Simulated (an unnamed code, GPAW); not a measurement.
# Cost against accuracy in the optics of TiS2 (model structure), part 2 of 2

How far do the settings move the optical read-outs of TiS2 (model structure)? The structure is a model built here, which may or may not match a known phase. The cell is first relaxed with the unnamed code.

GPAW 26.7.0; DFT, LDA, plane-wave PAW (GPAW data sets), scalar-relativistic, RPA, optical limit.

So far. Step 3 (Ground state): There are states at the Fermi level within the smearing, so the occupations stay smeared and the carriers get a Drude term. Step 6 (Fewer bands): The strongest peak stays at 4.26 eV.

### 7. Broadening, 0.02 eV

The broadening is typed; it stands in for lifetimes and for the finite mesh, and it sets peak heights.

Contents of df.py:

```python
from gpaw.response.df import DielectricFunction

df = DielectricFunction('full.gpw', frequencies={'type': 'nonlinear', 'domega0': 0.03, 'omega2': 8},
                        ecut=80,
                        eta=0.02,
                        nbands=46,
                        truncation='2D',
                        rate=0.03,
                        txt='df.txt')
for direction in ['x']:
    df.get_polarizability(xc='RPA', direction=direction, filename=f'df_{direction}.csv')
```

Started as:

```console
$ OMP_NUM_THREADS=1 python df.py
```

Numbers of over 12 decimals in the logs are rounded to 6 here.

Output:

```text
Using integrator: PointIntegrator
NonLinearFrequencyDescriptor(from 0.000 to 79.533 eV, 519 points)
Nonperiodic BCs:  [False False  True]
Using integrator: PointIntegrator
NonLinearFrequencyDescriptor(from 0.000 to 79.533 eV, 519 points)
Nonperiodic BCs:  [False False  True]
Using integrator: PointIntegrator

Calculating chi0 body with:
    Ground state adapter containing:
    Number of spins: 1
    Number of kpoints: 729
    Number of irreducible kpoints: 75
    Number of completely occupied states: 10
    Number of partially occupied states: 14

[...]
Integral kind: spectral function wings

Calculating drude chi0 with:
    Number of frequency points:519
    Plasma frequency decay rate: 0.03 eV

    Ground state adapter containing:
    Number of spins: 1
    Number of kpoints: 729
    Number of irreducible kpoints: 75
    Number of completely occupied states: 10
    Number of partially occupied states: 14

Symmetries of q_c:
    Direct symmetries (Uq -> q): 6
    Indirect symmetries (TUq -> q): 6
In total 12 allowed symmetries.

75 groups of equivalent kpoints. 89.711934% reduction.

Integral kind: intraband
Plasma frequency:
[[1.28+0.j 0.  -0.j 0.  +0.j]
 [0.  -0.j 1.28+0.j 0.  -0.j]
 [0.  +0.j 0.  -0.j 0.  +0.j]]
```

The sum runs over mesh points 0.08 Å⁻¹ apart with no interpolation, so peaks are partly noise of the mesh, and the Drude plasma energy, a sum over the Fermi surface, isn't converged.

The absorbance of the free sheet has structure finer than the step of the table below, so its rows give means over 0.5 eV, whole bins alone (the curve runs from 0.305 to 17.9 eV). Peaks (eV: height): base run 1.52: 10.3, 4.24: 11.2, 10.59: 10.6; broadening, 0.02 eV 1.49: 20.9, 4.20: 17.2, 4.56: 14.6, 4.89: 13.0, 5.32: 13.4, 9.28: 9.96, 10.45: 12.6.

The runs together. The absorbance of the free sheet by photon energy; means over each step:

```csv
photon energy (eV),base run (%),"broadening, 0.02 eV (%)"
1.0,3.89,3.94
1.5,9.06,12.5
2.0,5.82,4.57
2.5,4.01,3.02
3.0,4.94,4.77
3.5,6.09,5.70
4.0,9.16,10.1
4.5,10.8,11.2
5.0,10.5,11.0
5.5,10.4,11.3
6.0,8.51,8.64
6.5,6.19,5.46
7.0,4.92,4.43
7.5,4.15,3.11
8.0,5.03,4.49
8.5,7.22,7.88
9.0,7.87,7.72
9.5,8.45,8.45
10.0,9.37,9.66
10.5,10.4,11.4
11.0,9.60,10.0
11.5,7.82,7.60
12.0,6.77,6.43
12.5,6.52,6.31
13.0,6.39,6.43
13.5,6.18,5.87
14.0,6.62,6.91
14.5,6.27,6.16
15.0,5.94,6.25
15.5,5.14,4.96
16.0,4.43,4.29
16.5,3.84,3.34
17.0,4.19,4.24
17.5,4.23,4.21
```

### 8. Local-field cutoff, 100 eV

The size of the dielectric matrix is changed.

Contents of df.py:

```python
from gpaw.response.df import DielectricFunction

df = DielectricFunction('full.gpw', frequencies={'type': 'nonlinear', 'domega0': 0.03, 'omega2': 8},
                        ecut=100,
                        eta=0.2,
                        nbands=46,
                        truncation='2D',
                        rate=0.03,
                        txt='df.txt')
for direction in ['z']:
    df.get_polarizability(xc='RPA', direction=direction, filename=f'df_{direction}.csv')
```

Started as:

```console
$ OMP_NUM_THREADS=1 python df.py
```

Output:

```text
Using integrator: PointIntegrator
NonLinearFrequencyDescriptor(from 0.000 to 79.533 eV, 519 points)
Nonperiodic BCs:  [False False  True]
Using integrator: PointIntegrator
NonLinearFrequencyDescriptor(from 0.000 to 79.533 eV, 519 points)
Nonperiodic BCs:  [False False  True]
Using integrator: PointIntegrator

Calculating chi0 body with:
    Ground state adapter containing:
    Number of spins: 1
    Number of kpoints: 729
    Number of irreducible kpoints: 75
    Number of completely occupied states: 10
    Number of partially occupied states: 14

[...]
Integral kind: spectral function wings

Calculating drude chi0 with:
    Number of frequency points:519
    Plasma frequency decay rate: 0.03 eV

    Ground state adapter containing:
    Number of spins: 1
    Number of kpoints: 729
    Number of irreducible kpoints: 75
    Number of completely occupied states: 10
    Number of partially occupied states: 14

Symmetries of q_c:
    Direct symmetries (Uq -> q): 6
    Indirect symmetries (TUq -> q): 6
In total 12 allowed symmetries.

75 groups of equivalent kpoints. 89.711934% reduction.

Integral kind: intraband
Plasma frequency:
[[1.28+0.j 0.  -0.j 0.  +0.j]
 [0.  -0.j 1.28+0.j 0.  -0.j]
 [0.  +0.j 0.  -0.j 0.  +0.j]]
```

The Im polarisability per area has structure finer than the step of the table below, so its rows give means over 1 eV, whole bins alone (the curve runs from 0.305 to 17.9 eV). Peaks (eV: height): base run 12.8: 0.228; local-field cutoff, 100 eV 12.8: 0.228.

The runs together. Table of Im polarisability per area by photon energy; means over each step:

```
photon energy (eV)  base run (Å)  local-field cutoff, 100 eV (Å)
                 1        7.9e-4                          7.9e-4
                 2       0.00320                         0.00321
                 3       0.00846                         0.00860
                 4       0.00923                         0.00937
                 5        0.0118                          0.0121
                 6        0.0156                          0.0158
                 7        0.0564                          0.0566
                 8        0.0769                          0.0769
                 9        0.0774                          0.0774
                10        0.0740                          0.0740
                11         0.124                           0.124
                12         0.165                           0.165
                13         0.212                           0.212
                14         0.191                           0.193
                15         0.183                           0.184
                16         0.260                           0.260
                17         0.340                           0.340
```

### 9. What came out

```
strongest absorbance peak : 4.26 eV
peak absorbance           : 11.2 %
```

In words: In the base run the highest peak of the absorbance, the carriers’ rise at the lowest energies apart, is 11.2 % of normally incident light, at 4.26 eV (E ∥ x, up to 18 eV). The carriers' damping of 0.03 eV is typed, not computed; it shapes the response at the lowest energies. The run has no spin polarisation; magnetic order or correlation, untested here, could change the spectrum. The sum runs over mesh points, so small or evenly spaced maxima can still be ripples of the mesh. The curves end at 18 eV, about where the summed bands run out. GPAW gives the polarisability directly, with the Coulomb interaction cut off across the sheet. In this version of GPAW the matrix elements of the optical limit are incomplete, which can lower ε − 1 by up to a tenth where first-row anions or d states rule, and shift it by more in d metals. GPAW's carrier term has the form −ωp²/(ω + i·rate)², which damps like twice the rate and fails at low energy, so the curves leave the lowest energies out.

[Machine, clock and banner lines and Python warnings are left out of the logs.]

[Logs are printed without paths, hosts, clocks, repeated set-up lines and the standing remarks that a program may print on its own settings, such as how far it seeks lower states.]

[Hosts, paths, dates, database ids (printed as entryN), source tags and the programs' standing remarks are cut or masked in the printed files.]
